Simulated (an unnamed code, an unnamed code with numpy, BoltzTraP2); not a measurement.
## AlP: Seebeck coefficient, 300 K against p-type doping, fitted and tested on a withheld row

System: AlP, 2 Al and 2 P in the cell, space group P6_3mc. Cell as run: a = 3.835, b = 3.835, c = 6.299 Å, angles 90.0, 90.0, 120.0°, 4 atoms. From the study “AlP: band edges, effective masses and transport”.

Method: DFT LDA, scalar-relativistic, plane waves, PAW (unnamed code). Settings shared by all rows: cutoff 420 eV. Semilocal functionals usually give gaps that are too small, and light masses that are too light along with them.

Boltzmann transport in rigid bands with a constant relaxation time, without phonon drag. Mean of the diagonal.

Results; the value marked ? is withheld:

| p-type doping (cm⁻³) | Seebeck coefficient, 300 K (μV/K) |
| --- | --- |
| 1.000e17 | 747.0 |
| 1.000e18 | 548.8 |
| 3.000e18 | 454.4 |
| 1.000e19 | ? |
| 3.000e19 | 260.3 |
| 1.000e20 | 168.0 |
| 3.000e20 | 103.1 |
| 1.000e21 | 58.7 |

**Question.** What Seebeck coefficient, 300 K should the row at p-type doping = 1.000e19 cm⁻³ hold? Fit a suitable law to the other rows.

**Law.** For a non-degenerate semiconductor the Seebeck coefficient moves by (k/e) ln 10 = 198 μV/K for each decade of carriers, a straight line in log10 n. Only rows with |S| over 200 μV/K (a picked bound, near the onset of degeneracy) and past any maximum of |S| are used. In symbols, S = c0 + c1 log10 n, with Seebeck coefficient, 300 K in μV/K.

**Fit.** Least squares on 4 rows: the means are 18.2385 for log10 n and 502.625 for the value; the sums about the means are Sxx = 3.18153 and Sxy = -625.292. So c1 = Sxy/Sxx = -196.538 and c0 = 502.625 − c1 × 18.2385 = 4087.19.

| p-type doping (cm⁻³) | log10 n | computed | fit | computed − fit |
| --- | --- | --- | --- | --- |
| 1.000e17 | 17 | 747.0 | 746.04 | 0.96 |
| 1.000e18 | 18 | 548.8 | 549.51 | -0.71 |
| 3.000e18 | 18.477 | 454.4 | 455.76 | -1.36 |
| 3.000e19 | 19.477 | 260.3 | 259.22 | 1.08 |

The slope is -197 μV/K a decade, 99 % of the non-degenerate 198.

**Prediction.** At p-type doping = 1.000e19 cm⁻³, log10 n = 19, so the law predicts 352.97 μV/K. The computed value is 351.7 μV/K, 1.27 below the prediction (0.4 % of it). The row lies between fitted rows, so this is an interpolation. The miss is about equal to the rms residual of the fit, 1.05.

Wall times in the study that this comes from, which may hold more runs than are used here (unnamed code, LDA, AlP, 4 atoms, cutoff 420 eV), all on 2 threads of Intel Xeon Platinum 8375C at 2.90GHz (Ice Lake), shared host:

| run | k-mesh | dense mesh | runs | wall time |
| --- | --- | --- | --- | --- |
| SCF | 6×6×4 | – | 1 | 1.1 s |
| cell relaxation | 9×9×4 | – | 2 | 5.1 to 7.4 s each |
| SCF, dense-mesh levels and bands, from a saved state | 9×9×4 | 18×18×10 | 1 | 11 s |
| SCF and states at listed k-points, from a saved state | 9×9×4 | – | 3 | 3.1 to 9.2 s each |

[Hosts, paths, dates, database ids (printed as entryN), source tags and the programs' standing remarks are cut or masked in the printed files.]
